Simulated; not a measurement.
# Sensitivity of the G0W0 gap of SnH5CN2Cl3 (Amm2)

Aim: change settings of a G0W0 run on SnH5CN2Cl3 (Amm2) and see what moves.

Calculated with an electronic-structure code; G0W0 on PBE, plane waves, PAW; PAW set soft_1.

Most raw output is cut from this account.

**1. The starting structure**

Symmetry: Amm2, No. 38, orthorhombic system. The conventional cell has a = 6.040 Å, b = 7.718 Å, c = 8.308 Å, α = 90.00°, β = 90.00°, γ = 90.00°. Sn has 6 Cl at 2.74 to 3.03 Å nearest. Nearest to H lie 1 N at 1.02 Å. Nearest to H lie 1 N at 1.01 Å. Nearest to H lie 1 C at 1.09 Å. Nearest to C lie 1 H at 1.09 Å and 2 N at 1.31 Å. N has 2 H at 1.01 to 1.02 Å and 1 C at 1.31 Å nearest. Farther neighbours and most contacts between anions are not listed.

The cell and positions are those that the Materials Project relaxed with its own functionals (PBE, PBE+U or r2SCAN), kept fixed.

**2. The base run: 2×2×2 mesh, 439 empty bands, screening to 100 eV, PAW set soft_1 files**

Now the one-shot GW correction: screening in the RPA, then the self-energy of the levels asked for. This step takes PAW set soft_1 files.

The input, input.yaml:

```yaml
crystal:
  lattice:
    - [6.040487, 0.0, 0.0]
    - [0.0, 3.859191, 4.153885]
    - [0.0, -3.859191, 4.153885]
  atoms:
    - { symbol: Sn, position: [0.5, 0.372251, 0.372251] }
    - { symbol: H, position: [0.205496, 0.725508, 0.725508] }
    - { symbol: H, position: [0.794504, 0.725508, 0.725508] }
    - { symbol: H, position: [0.329683, 0.916176, 0.916176] }
    - { symbol: H, position: [0.670317, 0.916176, 0.916176] }
    - { symbol: H, position: [0.0, 0.053322, 0.053322] }
    - { symbol: C, position: [0.0, 0.921717, 0.921717] }
    - { symbol: "N", position: [0.191086, 0.847581, 0.847581] }
    - { symbol: "N", position: [0.808914, 0.847581, 0.847581] }
    - { symbol: Cl, position: [0.5, 0.855812, 0.351215] }
    - { symbol: Cl, position: [0.5, 0.351215, 0.855812] }
    - { symbol: Cl, position: [0.0, 0.393951, 0.393951] }
kpoints:
  mp_grid: { grid: [2, 2, 2] }
hamiltonian:
  xc: pbe
  pseudopotentials: { kind: paw, paw: { folder: soft_1 } }
scf:
  occupations: { method: fixed }
gw:
  n_empty_bands: 439
  ecut_chi: 100
  qp_bands: [v4, c4]
  qp_kpoints: band_edges
  screening: { model: contour_deformation }
```

Run with:

```bash
$ dft run input.yaml --threads 2 --pin off --max-ram 92160MiB --backend cuda --events-out ev --progress --plain --runs-dir out --devices 1 --max-vram 13GiB
```

Wall time 17 s (1 × NVIDIA H100 80GB HBM3 (shared by 6 runs) with 2 threads of AMD EPYC 7R13 (Zen 3), shared host); peak memory 1.5 GiB.

This step gave:

```yaml
bands_summed: 466
rpa_eps_infinity_on_this_mesh_eigenvalues: 8.584, 9.975, 10.19
plane_waves_in_the_screening_matrix: 441
q_points_in_the_mesh: 8
g0w0_gap_on_the_mesh: 2.127 eV
k_of_the_valence_top: -0.5, -0.5, -0.5
k_of_the_conduction_bottom: -0.5, -0.5, -0.5
starting_gap_on_the_mesh: 1.253 eV
z_at_the_valence_top: 0.7282
z_at_the_conduction_bottom: 0.7510
least_direct_g0w0_gap_on_the_computed_points: 2.127 eV
```

The gap on the mesh goes from 1.25 eV to 2.13 eV, a correction of +0.87 eV. Between the two edge states, bare exchange in place of the xc potential would open the gap by 6.17 eV, and correlation takes back 5.30 eV.

**3. Variant: potentials**

Other atomic data (norm-conserving) test the pseudisation: the cutoff goes from 420 to 1240 eV, with the same valence electrons.

This step: G0W0 on PBE, plane waves, norm-conserving pseudopotentials.

Edit input.yaml of step 2 so:

```diff
@@ -22,3 +22,3 @@
   xc: pbe
-  pseudopotentials: { kind: paw, paw: { folder: soft_1 } }
+  pseudopotentials: { kind: nc }
 scf:
```

It took 27 s on 1 × NVIDIA H100 80GB HBM3 (shared by 6 runs) with 2 threads; peak memory 2.4 GiB.

The G0W0 gap on the mesh is 2.128 eV.

Against the base:

| setting | base | variant |
| --- | --- | --- |
| files | PAW set soft_1 | norm-conserving |

| quantity | variant | base |
| --- | --- | --- |
| starting gap on the mesh | 1.256 | 1.253 |
| G0W0 gap on the mesh | 2.128 | 2.127 |
| least direct G0W0 gap on the computed points | 2.128 | 2.127 |
| Z at the valence top | 0.728 | 0.728 |
| Z at the conduction bottom | 0.751 | 0.751 |

**4. Variant: potentials**

This step: G0W0 on PBE, plane waves, PAW.

Edit input.yaml of step 3 so:

```diff
@@ -22,3 +22,3 @@
   xc: pbe
-  pseudopotentials: { kind: nc }
+  pseudopotentials: { kind: paw, source: dft }
 scf:
```

Elapsed: 29 s, on 1 × NVIDIA H100 80GB HBM3 (shared by 6 runs) with 2 threads; peak memory 2 GiB; 43 s of CPU time.

The G0W0 gap on the mesh is 2.109 eV.

Against the base:

| setting | base | variant |
| --- | --- | --- |
| files | PAW set soft_1 | hard PAW |

| quantity | variant | base |
| --- | --- | --- |
| starting gap on the mesh | 1.253 | 1.253 |
| G0W0 gap on the mesh | 2.109 | 2.127 |
| least direct G0W0 gap on the computed points | 2.109 | 2.127 |
| Z at the valence top | 0.728 | 0.728 |
| Z at the conduction bottom | 0.751 | 0.751 |

**5. Variant: frequency model**

A plasmon pole stands in for the full frequency dependence of the screening; this run shows what that costs in accuracy.

This step: G0W0 on PBE, plane waves, PAW; PAW set soft_1.

Edit input.yaml of step 4 so:

```diff
@@ -22,3 +22,3 @@
   xc: pbe
-  pseudopotentials: { kind: paw, source: dft }
+  pseudopotentials: { kind: paw, paw: { folder: soft_1 } }
 scf:
@@ -30,2 +30,2 @@
   qp_kpoints: band_edges
-  screening: { model: contour_deformation }
+  screening: { model: godby_needs }
```

Wall time 15 s (1 × NVIDIA H100 80GB HBM3 (shared by 6 runs) with 2 threads); peak memory 1.5 GiB; 17 s of CPU time.

The G0W0 gap on the mesh is 2.151 eV.

Against the base:

| setting | base | variant |
| --- | --- | --- |
| frequency model | contour deformation | plasmon pole |

| quantity | variant | base |
| --- | --- | --- |
| starting gap on the mesh | 1.253 | 1.253 |
| G0W0 gap on the mesh | 2.151 | 2.127 |
| least direct G0W0 gap on the computed points | 2.151 | 2.127 |
| Z at the valence top | 0.772 | 0.728 |
| Z at the conduction bottom | 0.795 | 0.751 |

**6. What came out**

```
base            : 2.13 eV, 17 s
potentials      : 2.13 eV, 27 s
potentials      : 2.11 eV, 29 s
frequency model : 2.15 eV, 15 s
```

Potentials: the gap moves by +0.001 eV (the plane-wave cutoff goes from 420 to 1240 eV). Potentials: the gap moves by −0.02 eV (the plane-wave cutoff goes from 420 to 870 eV). Frequency model: the gap moves by +0.02 eV. All runs here use a coarse mesh and modest cutoffs; they test settings and are not final values. The 2×2×2 mesh is coarse for this cell (its supercell is 11 Å along the shortest edge). The RPA ε∞ on it, from the PBE start, is 8.58, 9.98 and 10.19; such meshes misread the long-range screening, most where the gap is narrow. The many-body steps are scalar-relativistic: spin-orbit coupling is not in them.

[Paths, hosts, dates, memory and timing lines, banners, echoed tables and standing remarks are left out of the program output.]

[Logs are printed without paths, hosts, clocks, repeated set-up lines and the standing remarks that a program may print on its own settings, such as how far it seeks lower states.]

[Runs of the session that timed out or met a known fault of the program may be left out.]

[Cells called generated may have been cut or substituted from an entry of the Crystallography Open Database or the Materials Project.]

[Hosts, paths, dates, database ids (printed as entryN), source tags and the programs' standing remarks are cut or masked in the printed files.]
